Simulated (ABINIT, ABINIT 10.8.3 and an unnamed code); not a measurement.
## Excitons of GaAs (F-43m): kernels and approximations

How far does the k mesh set the exciton binding of GaAs (F-43m)?

Calculated with ABINIT 10.8.3 and the unnamed code; PBE and many-body steps on it, plane waves.

This is a report of a sequence of runs, with most program output left out.

## Step 1: The starting structure

The structure is cubic, space group F-43m (No. 216). The conventional cell has a = 5.654 Å, b = 5.654 Å, c = 5.654 Å, α = 90.00°, β = 90.00°, γ = 90.00°. Nearest to Ga lie 4 As at 2.45 Å. As has 4 Ga at 2.45 Å nearest. Farther neighbours are not listed.

The cell and positions come from the Crystallography Open Database and are kept as given unless a step says otherwise.

## Step 2: Empty states on the mesh, 4×4×4 mesh, 68 bands

This step: ABINIT 10.8.3; DFT, PBE, plane waves, norm-conserving pseudopotentials.

The sums over transitions need many empty states on a uniform mesh; this step solves for them.

Input file run.abi:

```
acell 3*1.0 Angstrom
rprim 
  0.000000000000 2.826850000000 2.826850000000
  2.826850000000 0.000000000000 2.826850000000
  2.826850000000 2.826850000000 0.000000000000
ntypat 2
znucl 31 33
natom 2
typat 1 2
xred 
  0.000000000000 0.000000000000 0.000000000000
  0.250000000000 0.250000000000 0.250000000000
pp_dirpath "pseudos"
pseudos "Ga.upf, As.upf"
ecut 45
ngkpt 4 4 4
nshiftk 1
shiftk 0 0 0
kptopt 1
chksymbreak 0
iscf -2
irdden 1
istwfk *1
nband 68
nbdbuf 6
tolwfr 1e-09
nstep 60
prtvol 0
indata_prefix "in"
outdata_prefix "out"
tmpdata_prefix "tmp"
```

The run is started by

```
> OMP_NUM_THREADS=1 mpirun -n 4 abinit run.abi > log
```

This step gave:

| Property | Result |
| --- | --- |
| gap | 0.5078 eV |
| k of the valence top | 0, 0, 0 |
| k of the conduction bottom | 0, 0, 0 |
| least direct gap | 0.5078 eV |
| k points computed | 8 |
| lowest point of the top converged band, above the valence top | 42.46 eV |

On this mesh the gap is 0.508 eV.

The density comes from a self-consistent run that is not shown.

## Step 3: Screening, 4×4×4 mesh, 62 bands, screening to 119.7 eV

The RPA dielectric matrix is built and inverted for each q.

This step: RPA screening on PBE, plane waves, norm-conserving pseudopotentials.

run.abi: that of step 2 with these lines changed.

```diff
@@ -20,10 +20,11 @@
 chksymbreak 0
-iscf -2
-irdden 1
 istwfk *1
-nband 68
-nbdbuf 6
-tolwfr 1e-09
-nstep 60
-prtvol 0
+occopt 1
+irdwfk 1
+optdriver 3
+nband 62
+ecuteps 4.4
+inclvkb 2
+awtr 1
+symchi 1
 indata_prefix "in"
```

This step gave:

- ε∞ with local fields, on this mesh, along the program's q direction: 139.9
- the same without local fields: 149.5
- plasma frequency: 36.65 eV
- plane waves in the screening matrix: 137

Local fields lower ε∞ by 6 %. The value itself is an artefact of the mesh, where one narrow direct gap carries too much weight.

## Step 4: Self-energy, 4×4×4 mesh, 62 bands, screening to 119.7 eV

The self-energy is evaluated for the states that the input lists, and the levels follow from it, in one-shot runs by the linearised quasiparticle equation.

This step: G0W0 on PBE, plane waves, norm-conserving pseudopotentials.

run.abi: that of step 3 with these lines changed.

```diff
@@ -23,8 +23,15 @@
 irdwfk 1
-optdriver 3
+optdriver 4
 nband 62
+gwcalctyp 0
+ecutsigx 45
+symsigma 1
+nkptgw 1
+kptgw 
+  0.0000000000 0.0000000000 0.0000000000
+bdgw 
+  20 26
 ecuteps 4.4
-inclvkb 2
-awtr 1
-symchi 1
+irdscr 1
+ppmodel 1
 indata_prefix "in"
```

Numbers from this step:

| Property | Result |
| --- | --- |
| G0W0 gap on the points computed | 1.174 eV |
| starting gap on the mesh | 0.5078 eV |
| k of the valence top | 0, 0, 0 |
| k of the conduction bottom | 0, 0, 0 |
| least direct G0W0 gap on the computed points | 1.174 eV |

The gap on the mesh goes from 0.51 eV to 1.17 eV, a correction of +0.67 eV.

The gap opens by 0.666 eV; the next steps shift the empty bands rigidly by 0.666 eV.

## Step 5: Excitons

Optical absorption needs the electron-hole interaction, solved here in a basis of vertical transitions on the mesh.

This step: Bethe-Salpeter equation on PBE with a scissors shift, plane waves, norm-conserving pseudopotentials.

run.abi: that of step 4 with these lines changed.

```diff
@@ -23,15 +23,17 @@
 irdwfk 1
-optdriver 4
-nband 62
-gwcalctyp 0
-ecutsigx 45
-symsigma 1
-nkptgw 1
-kptgw 
-  0.0000000000 0.0000000000 0.0000000000
-bdgw 
-  20 26
-ecuteps 4.4
+optdriver 99
+bs_calctype 1
+mbpt_sciss 0.666 eV
+bs_loband 20
+nband 26
+bs_exchange_term 1
+bs_coulomb_term 11
+bs_coupling 0
+bs_algorithm 1
+bs_freq_mesh 0 7 0.05 eV
+zcut 0.15 eV
+ecuteps 4
+ecutwfn 22.5
+inclvkb 2
 irdscr 1
-ppmodel 1
 indata_prefix "in"
```

Numbers from this step:

| Item | Value |
| --- | --- |
| direct gap of the transition levels | 1.174 eV |
| transitions in the window | 768 |
| first strong exciton (over a fiftieth of the strongest listed) | 1.163 eV |
| lowest state | 1.163 eV |
| binding of the lowest state below the direct gap | 0.01134 eV |
| Coulomb term of one mesh cell | 0.02052 eV |

The binding is 0.55 times the screened Coulomb term of one mesh cell (0.02 eV), so it is not shown settled.

The lowest state lies at 1.163 eV, 0.011 eV under the direct gap.

Lines within 3 meV are set at the lowest of them, and the highest group, which the list may cut short, is left out. Lines of the exciton spectrum (strongest = 100):

```
position (eV)  lines merged  oscillator strength, relative
        1.163             3                            100
        2.681             1                             15
        2.692             2                             25
        2.720             1                            0.0
        2.733             2                            1.4
        2.768             2                            1.3
```

The ε₂ has structure finer than the step of the table below, so its rows give means over 0.25 eV, whole bins alone (the curve runs from 0 to 6.95 eV). Peaks (eV: height): BSE 1.150: 240, 2.700: 108, 4.850: 38.4; no electron-hole interaction 1.150: 217, 2.800: 108, 4.900: 56.1; Kohn-Sham, no shift 0.500: 218, 2.150: 106, 4.250: 55.6.

Mean over the three Cartesian directions of q; broadening 0.15 eV; transition window only. Limits: finite bands, cutoff and mesh; no spin-orbit coupling; coarse k mesh; exciton not shown settled in the k mesh. Table of ε₂ by photon energy; means over each step:

```
photon energy (eV)   BSE  no electron-hole interaction  Kohn-Sham, no shift
              0.25  3.92                          3.51                 56.2
              0.50  10.6                          9.42                  178
              0.75  29.7                          26.0                 68.9
              1.00   123                           106                 19.8
              1.25   172                           164                 10.5
              1.50  45.6                          44.4                 9.92
              1.75  17.7                          16.6                 18.3
              2.00  12.3                          10.7                 66.0
              2.25  16.3                          12.1                 68.3
              2.50  49.2                          27.6                 18.2
              2.75  85.5                          86.0                 8.05
              3.00  26.5                          44.6                 5.87
              3.25  9.89                          13.3                 6.93
              3.50  6.16                          7.16                 15.7
              3.75  5.80                          6.08                 32.2
              4.00  9.34                          8.59                 41.1
              4.25  25.9                          22.3                 48.7
              4.50  34.8                          35.5                 19.7
              4.75  36.4                          44.9                 9.42
              5.00  26.2                          41.5                 11.0
              5.25  8.87                          13.7                 14.8
              5.50  6.35                          9.71                 9.38
              5.75  7.63                          11.9                 8.68
              6.00  10.2                          14.3                 4.60
              6.25  6.49                          8.31                 2.15
              6.50  6.51                          8.06                 1.62
              6.75  3.04                          3.44                 2.43
```

## Step 6: Triplet (no exchange term)

run.abi: that of step 5 with these lines changed.

```diff
@@ -27,4 +27,4 @@
 bs_loband 20
-nband 26
-bs_exchange_term 1
+nband 24
+bs_exchange_term 0
 bs_coulomb_term 11
@@ -32,3 +32,3 @@
 bs_algorithm 1
-bs_freq_mesh 0 7 0.05 eV
+bs_freq_mesh 0 5 0.05 eV
 zcut 0.15 eV
```

The lowest triplet lies at 1.139 eV; without spin-orbit coupling triplets are dark, so no spectrum is read.

## Step 7: Beyond Tamm-Dancoff

run.abi: that of step 6 with these lines changed.

```diff
@@ -28,5 +28,5 @@
 nband 24
-bs_exchange_term 0
+bs_exchange_term 1
 bs_coulomb_term 11
-bs_coupling 0
+bs_coupling 1
 bs_algorithm 1
```

This step gave:

```
direct gap of the transition levels              : 1.174 eV
transitions in the window                        : 384
lowest state                                     : 1.16 eV
binding of the lowest state below the direct gap : 0.01400 eV
Coulomb term of one mesh cell                    : 0.02052 eV
```

The binding is 0.68 times the screened Coulomb term of one mesh cell (0.02 eV), so it is not shown settled.

The lowest state lies at 1.160 eV, 0.014 eV under the direct gap.

Mean over the three Cartesian directions of q; broadening 0.15 eV; transition window only. Limits: finite bands, cutoff and mesh; no spin-orbit coupling; coarse k mesh; exciton not shown settled in the k mesh. Table of ε₂ by photon energy; read off at these points:

```
photon energy (eV)   BSE  no electron-hole interaction  Kohn-Sham, no shift
              0.00     0                             0                    0
              0.20  2.88                          2.64                 33.4
              0.40  6.87                          6.28                  141
              0.50  9.89                          9.02                  218
              0.60  14.3                          13.0                  158
              0.80  33.6                          30.1                 44.7
              1.00   108                          94.7                 18.5
              1.15   235                           217                 12.1
              1.20   223                           216                 11.0
              1.40  68.2                          68.5                 9.13
              1.60  26.2                          25.6                 11.0
              1.80  14.7                          14.0                 20.5
              2.00  11.5                          10.4                 62.8
              2.15  12.2                          10.3                  106
              2.20  13.2                          10.8                 88.7
              2.40  24.3                          16.6                 26.5
              2.60  75.3                          41.9                 11.4
              2.70   103                          78.0                 8.56
              2.80  72.1                           108                 6.92
              3.00  22.6                          39.2                 5.53
              3.20  10.3                          14.7                 5.84
              3.40  6.48                          8.19                 8.83
              3.60  5.19                          6.03                 21.2
              3.80  5.35                          5.76                 29.0
              4.00  7.67                          7.53                 40.1
              4.20  17.8                          15.5                 53.7
              4.40  29.1                          28.4                 29.8
              4.60  35.8                          39.1                 11.2
              4.80  35.5                          45.8                 8.09
              4.85  36.8                          52.1                 8.54
              5.00  24.9                          42.6                 9.52
```

## Step 8: RPA with local fields (no direct term)

run.abi: that of step 7 with these lines changed.

```diff
@@ -27,8 +27,8 @@
 bs_loband 20
-nband 24
+nband 26
 bs_exchange_term 1
-bs_coulomb_term 11
-bs_coupling 1
-bs_algorithm 1
-bs_freq_mesh 0 5 0.05 eV
+bs_coulomb_term 0
+bs_coupling 0
+bs_algorithm 2
+bs_freq_mesh 0 7 0.05 eV
 zcut 0.15 eV
@@ -38,2 +38,4 @@
 irdscr 1
+bs_haydock_niter 300
+bs_haydock_tol -0.02 0
 indata_prefix "in"
```

This step gave:

| Quantity | Value |
| --- | --- |
| direct gap of the transition levels | 1.174 eV |
| transitions in the window | 768 |

## Step 9: Dielectric constant by perturbation theory

This step: unnamed code; DFT, PBE, linear response to an electric field, plane waves, PAW.

ε∞ sets how strongly the crystal screens. Perturbation theory gives it with local fields and without a sum over empty bands.

Input file input.yaml:

```yaml
crystal:
  lattice:
    - [0.0, 2.82685, 2.82685]
    - [2.82685, 0.0, 2.82685]
    - [2.82685, 2.82685, 0.0]
  atoms:
    - { symbol: Ga, position: [0.0, 0.0, 0.0] }
    - { symbol: As, position: [0.25, 0.25, 0.25] }
kpoints:
  mp_grid: { grid: [6, 6, 6] }
hamiltonian:
  xc: pbe
scf:
  occupations: { method: fixed }
dielectric: {}
```

The run is started by

```
> dft run input.yaml --threads 4 --pin off --max-ram 7372MiB --backend cpu --events-out ev --progress --plain --runs-dir out
```

Wall time 8.9 s (4 threads); peak memory 0.53 GiB.

The field response gives a mean ε∞ of 13.67, which the model screening below takes as its input.

## Step 10: Model screening

This step: ABINIT 10.8.3; Bethe-Salpeter equation on PBE with a scissors shift, plane waves, norm-conserving pseudopotentials.

run.abi: that of step 8 with these lines changed.

```diff
@@ -29,3 +29,3 @@
 bs_exchange_term 1
-bs_coulomb_term 0
+bs_coulomb_term 21
 bs_coupling 0
@@ -37,3 +37,4 @@
 inclvkb 2
-irdscr 1
+mdf_epsinf 13.67
+irdden 1
 bs_haydock_niter 300
```

The run is started by

```
> OMP_NUM_THREADS=1 mpirun -n 4 abinit run.abi > log
```

Numbers from this step:

```
direct gap of the transition levels : 1.174 eV
transitions in the window           : 768
Coulomb term of one mesh cell       : 0.2100 eV
```

The ε₂ has structure finer than the step of the table below, so its rows give means over 0.25 eV, whole bins alone (the curve runs from 0 to 6.95 eV). Peaks (eV: height): BSE 1.000: 229, 2.550: 112, 4.700: 45.7; no electron-hole interaction 1.150: 217, 2.800: 108, 4.900: 56.1; Kohn-Sham, no shift 0.500: 218, 2.150: 106, 4.250: 55.6.

Mean over the three Cartesian directions of q; broadening 0.15 eV; transition window only. Limits: finite bands, cutoff and mesh; no spin-orbit coupling; coarse k mesh; exciton not shown settled in the k mesh. The ε₂ by photon energy; means over each step:

```
photon energy (eV)   BSE  no electron-hole interaction  Kohn-Sham, no shift
              0.25  6.42                          3.51                 56.2
              0.50  20.0                          9.42                  178
              0.75  77.8                          26.0                 68.9
              1.00   189                           106                 19.8
              1.25  63.7                           164                 10.5
              1.50  20.5                          44.4                 9.92
              1.75  12.0                          16.6                 18.3
              2.00  12.4                          10.7                 66.0
              2.25  26.8                          12.1                 68.3
              2.50  87.0                          27.6                 18.2
              2.75  51.0                          86.0                 8.05
              3.00  14.5                          44.6                 5.87
              3.25  7.30                          13.3                 6.93
              3.50  5.69                          7.16                 15.7
              3.75  7.07                          6.08                 32.2
              4.00  16.9                          8.59                 41.1
              4.25  31.8                          22.3                 48.7
              4.50  38.4                          35.5                 19.7
              4.75  38.2                          44.9                 9.42
              5.00  13.9                          41.5                 11.0
              5.25  7.44                          13.7                 14.8
              5.50  8.06                          9.71                 9.38
              5.75  11.2                          11.9                 8.68
              6.00  7.98                          14.3                 4.60
              6.25  8.00                          8.31                 2.15
              6.50  4.39                          8.06                 1.62
              6.75  2.04                          3.44                 2.43
```

## Step 11: Empty states on the mesh, 6×6×6 mesh, 36 bands

This step: DFT, PBE, plane waves, norm-conserving pseudopotentials.

Input file run.abi:

```
acell 3*1.0 Angstrom
rprim 
  0.000000000000 2.826850000000 2.826850000000
  2.826850000000 0.000000000000 2.826850000000
  2.826850000000 2.826850000000 0.000000000000
ntypat 2
znucl 31 33
natom 2
typat 1 2
xred 
  0.000000000000 0.000000000000 0.000000000000
  0.250000000000 0.250000000000 0.250000000000
pp_dirpath "pseudos"
pseudos "Ga.upf, As.upf"
ecut 45
ngkpt 6 6 6
nshiftk 1
shiftk 0.11 0.21 0.31
kptopt 3
chksymbreak 0
iscf -2
irdden 1
istwfk *1
nband 36
nbdbuf 4
tolwfr 1e-09
nstep 60
prtvol 0
indata_prefix "in"
outdata_prefix "out"
tmpdata_prefix "tmp"
```

This step gave:

* gap: 1.002 eV
* k of the valence top: 0.0183, 0.035, 0.0517
* k of the conduction bottom: 0.0183, 0.035, 0.0517
* least direct gap: 1.002 eV
* k points computed: 216
* lowest point of the top converged band, above the valence top: 11.98 eV

On this mesh the gap is 1.002 eV.

(Part 1 of 2 ends here.)

[Paths, hosts, dates, memory and timing lines, banners, echoed tables and standing remarks are left out of the program output.]

[Logs are printed without paths, hosts, clocks, repeated set-up lines and the standing remarks that a program may print on its own settings, such as how far it seeks lower states.]

[Runs of the session that timed out or met a known fault of the program may be left out.]

[Hosts, paths, dates, database ids (printed as entryN), source tags and the programs' standing remarks are cut or masked in the printed files.]

[G0W0 gaps are taken among the corrected bands and points alone; a level outside them can change the order at an edge.]

[Where the unnamed code stands beside ABINIT at settings called matched, ABINIT's density can come from a denser mesh and the files from another edition; pairs whose starting gaps differed by over 0.03 eV were left out, so agreement reads better than it is.]
